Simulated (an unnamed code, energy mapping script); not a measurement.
# NaTiS2: energy mapping under LDA

How strongly do the moments of NaTiS2 couple under LDA? The plan is to run several orders and fit a Heisenberg model.

Program: the unnamed code. Level of theory: LDA; plane waves, collinear spin, no spin–orbit coupling. Results are calculated unless marked as measured.

Report form: the programs' logs are mostly left out.

## Step 1: Set-up

It takes space group R-3m (No. 166, trigonal). The conventional cell has a = 3.469 Å, b = 3.469 Å, c = 20.580 Å, α = 90.00°, β = 90.00°, γ = 120.00°. Nearest to Na lie 6 S at 2.98 Å. Ti has 6 S at 2.35 Å nearest. Nearest to S lie 3 Ti at 2.35 Å and 3 Na at 2.98 Å. Farther neighbours and most contacts between anions are not listed.

As a file:

```cif
data_structure
_symmetry_space_group_name_H-M 'R-3m:H'
_symmetry_Int_Tables_number 166
_cell_length_a 3.4690
_cell_length_b 3.4690
_cell_length_c 20.5800
_cell_angle_alpha 90.000
_cell_angle_beta 90.000
_cell_angle_gamma 120.000
_cell_volume 214.48
loop_
_atom_site_label
_atom_site_type_symbol
_atom_site_symmetry_multiplicity
_atom_site_Wyckoff_symbol
_atom_site_fract_x
_atom_site_fract_y
_atom_site_fract_z
_atom_site_occupancy
Na1 Na 3 b 0.66667 0.33333 0.83333 1
Ti1 Ti 3 a 0.00000 0.00000 0.00000 1
S1 S 6 c 0.33333 0.66667 0.94067 1
```

No correction acts on the open shell here, which makes this the cheap baseline.

## Step 2: Parallel start in cell A (8 atoms)

The parallel order is the zero of energy for this cell and mesh.

input.yaml

```yaml
crystal:
  lattice:
    - [-3.469, 0.0, 0.0]
    - [0.0, 6.008484252, 0.0]
    - [1.7345, -1.001414042, -6.86]
  atoms:
    - { symbol: Na, position: [0.25, 0.75, 0.5] }
    - { symbol: Na, position: [0.75, 0.25, 0.5] }
    - { symbol: Ti, position: [0.0, 0.0, 0.0], spin: 1.0 }
    - { symbol: Ti, position: [0.5, 0.5, 0.0], spin: 1.0 }
    - { symbol: S, position: [0.589, 0.863, 0.178] }
    - { symbol: S, position: [0.089, 0.363, 0.178] }
    - { symbol: S, position: [0.911, 0.637, 0.822] }
    - { symbol: S, position: [0.411, 0.137, 0.822] }
magnetization:
  spin_polarized: true
kpoints:
  mp_grid: { grid: [8, 5, 8] }
hamiltonian:
  xc: lda
scf:
  occupations: { method: fermi_dirac, width: 0.05 }
output:
  eigenvalues: true
```

Command:

```console
dft run input.yaml --threads 4 --pin off --max-ram 8192MiB --backend cpu --events-out ev --progress --plain --runs-dir out
```

Elapsed: 23 s, on 4 threads of Arm Neoverse V2, shared host; peak memory 1 GiB.

No atom keeps a moment above 0.05 μB.

The run ends non-magnetic, not as typed: a moment turned or collapsed in the SCF or in the program's search for a lower state.

## Step 3: Run 2 (parallel; cell B, 12 atoms)

The parallel order again, as the reference for this cell.

input.yaml

```yaml
crystal:
  lattice:
    - [-3.469, 0.0, 0.0]
    - [0.0, -4.005656168, -6.86]
    - [1.7345, -5.00707021, 6.86]
  atoms:
    - { symbol: Na, position: [0.666666667, 0.833333333, 0.333333333] }
    - { symbol: Na, position: [0.0, 0.5, 0.0] }
    - { symbol: Na, position: [0.333333333, 0.166666667, 0.666666667] }
    - { symbol: Ti, position: [0.333333333, 0.666666667, 0.666666667], spin: 1.0 }
    - { symbol: Ti, position: [0.666666667, 0.333333333, 0.333333333], spin: 1.0 }
    - { symbol: Ti, position: [0.0, 0.0, 0.0], spin: 1.0 }
    - { symbol: S, position: [0.516, 0.21, 0.032] }
    - { symbol: S, position: [0.849333333, 0.876666667, 0.698666667] }
    - { symbol: S, position: [0.182666667, 0.543333333, 0.365333333] }
    - { symbol: S, position: [0.817333333, 0.456666667, 0.634666667] }
    - { symbol: S, position: [0.150666667, 0.123333333, 0.301333333] }
    - { symbol: S, position: [0.484, 0.79, 0.968] }
magnetization:
  spin_polarized: true
kpoints:
  mp_grid: { grid: [8, 4, 8] }
hamiltonian:
  xc: lda
scf:
  occupations: { method: fermi_dirac, width: 0.05 }
output:
  eigenvalues: true
```

Wall time 46 s (4 threads); peak memory 1.6 GiB.

No atom keeps a moment above 0.05 μB.

The run ends non-magnetic, not as typed: a moment turned or collapsed in the SCF or in the program's search for a lower state.

## Step 4: Order 3: parallel, cell C of 12 atoms

This run holds the same structure in another cell (a 3.469 → 6.008 Å, b 7.944 → 6.008 Å, c 8.668 → 7.146 Å, α 113.1 → 81.9°, β 101.5 → 73.7°, γ 90.0 → 60.0°).

input.yaml

```yaml
crystal:
  lattice:
    - [-5.2035, -3.004242126, 0.0]
    - [-5.2035, 3.004242126, 0.0]
    - [-1.7345, -1.001414042, -6.86]
  atoms:
    - { symbol: Na, position: [0.166666667, 0.666666667, 0.5] }
    - { symbol: Na, position: [0.833333333, 0.333333333, 0.5] }
    - { symbol: Na, position: [0.5, 0.0, 0.5] }
    - { symbol: Ti, position: [0.666666667, 0.666666667, 0.0], spin: 1.0 }
    - { symbol: Ti, position: [0.333333333, 0.333333333, 0.0], spin: 1.0 }
    - { symbol: Ti, position: [0.0, 0.0, 0.0], spin: 1.0 }
    - { symbol: S, position: [0.940666667, 0.666666667, 0.178] }
    - { symbol: S, position: [0.607333333, 0.333333333, 0.178] }
    - { symbol: S, position: [0.274, 0.0, 0.178] }
    - { symbol: S, position: [0.392666667, 0.666666667, 0.822] }
    - { symbol: S, position: [0.059333333, 0.333333333, 0.822] }
    - { symbol: S, position: [0.726, 0.0, 0.822] }
magnetization:
  spin_polarized: true
kpoints:
  mp_grid: { grid: [5, 5, 4] }
hamiltonian:
  xc: lda
scf:
  occupations: { method: fermi_dirac, width: 0.05 }
output:
  eigenvalues: true
```

The job ended after 18 s (4 threads; peak memory 1.1 GiB; 68 s of CPU time).

The run ends non-magnetic, not as typed: a moment turned or collapsed in the SCF or in the program's search for a lower state.

## Step 5: Parallel start in cell D (8 atoms)

input.yaml

```yaml
crystal:
  lattice:
    - [1.7345, -3.004242126, 0.0]
    - [3.469, 0.0, 0.0]
    - [1.7345, -1.001414042, 13.72]
  atoms:
    - { symbol: Na, position: [0.75, 0.75, 0.75] }
    - { symbol: Na, position: [0.25, 0.25, 0.25] }
    - { symbol: Ti, position: [0.0, 0.0, 0.0], spin: 1.0 }
    - { symbol: Ti, position: [0.5, 0.5, 0.5], spin: 1.0 }
    - { symbol: S, position: [0.863, 0.863, 0.411] }
    - { symbol: S, position: [0.363, 0.363, 0.911] }
    - { symbol: S, position: [0.637, 0.637, 0.089] }
    - { symbol: S, position: [0.137, 0.137, 0.589] }
magnetization:
  spin_polarized: true
kpoints:
  mp_grid: { grid: [9, 9, 9] }
hamiltonian:
  xc: lda
scf:
  occupations: { method: fermi_dirac, width: 0.05 }
output:
  eigenvalues: true
```

The job ended after 20 s (4 threads; peak memory 0.95 GiB; 79 s of CPU time).

The run ends non-magnetic, not as typed: a moment turned or collapsed in the SCF or in the program's search for a lower state.

## Step 6: Run 5 (parallel; cell E, 8 atoms)

This run holds the same structure in another cell (b 3.469 → 6.008 Å, c 13.865 → 7.146 Å, α 82.8 → 106.3°, β 82.8 → 90.0°, γ 60.0 → 90.0°).

input.yaml

```yaml
crystal:
  lattice:
    - [-1.7345, 3.004242126, 0.0]
    - [-5.2035, -3.004242126, 0.0]
    - [1.7345, 1.001414042, 6.86]
  atoms:
    - { symbol: Na, position: [0.5, 0.0, 0.5] }
    - { symbol: Na, position: [0.0, 0.5, 0.5] }
    - { symbol: Ti, position: [0.5, 0.5, 0.0], spin: 1.0 }
    - { symbol: Ti, position: [0.0, 0.0, 0.0], spin: 1.0 }
    - { symbol: S, position: [0.5, 0.774, 0.822] }
    - { symbol: S, position: [0.0, 0.274, 0.822] }
    - { symbol: S, position: [0.5, 0.226, 0.178] }
    - { symbol: S, position: [0.0, 0.726, 0.178] }
magnetization:
  spin_polarized: true
kpoints:
  mp_grid: { grid: [7, 5, 4] }
hamiltonian:
  xc: lda
scf:
  occupations: { method: fermi_dirac, width: 0.05 }
output:
  eigenvalues: true
```

Run time: 11 s. Hardware: 4 threads; peak memory 0.72 GiB; 44 s of CPU time.

The run ends non-magnetic, not as typed: a moment turned or collapsed in the SCF or in the program's search for a lower state.

## Step 7: The fit

Each energy difference is a sum of couplings weighted by the pairs that the order reverses. A few near shells are fitted to the differences by least squares. Energies are those extrapolated to zero occupation width, not the free energies F.

Energies from the parallel order of the same cell:

```
                                         order  atoms  energy (meV a magnetic atom)  moments (μB)  moments kept as typed
parallel in cell A (typed; ended non-magnetic)      8                             -          0.00                     no
parallel in cell B (typed; ended non-magnetic)     12                             -          0.00                     no
parallel in cell C (typed; ended non-magnetic)     12                             -          0.00                     no
parallel in cell D (typed; ended non-magnetic)      8                             -          0.00                     no
parallel in cell E (typed; ended non-magnetic)      8                             -          0.00                     no
```

No pair of orders in one cell converged with its signs kept, so no coupling can be fitted.

## Step 8: What came out

* couplings: not obtained

In words: Only parallel starts were run, since none kept its moments as typed; they end non-magnetic.

[Logs and program files are shortened in this print: banners, set-up blocks, solver, clock and traceback lines can be left out without a mark of their own.]

[Logs are printed without paths, hosts, clocks, repeated set-up lines and the standing remarks that a program may print on its own settings, such as how far it seeks lower states.]

[Hosts, paths, dates, database ids (printed as entryN), source tags and the programs' standing remarks are cut or masked in the printed files.]

[Where a cell is said to come from a database of computed structures, the database is the Materials Project.]
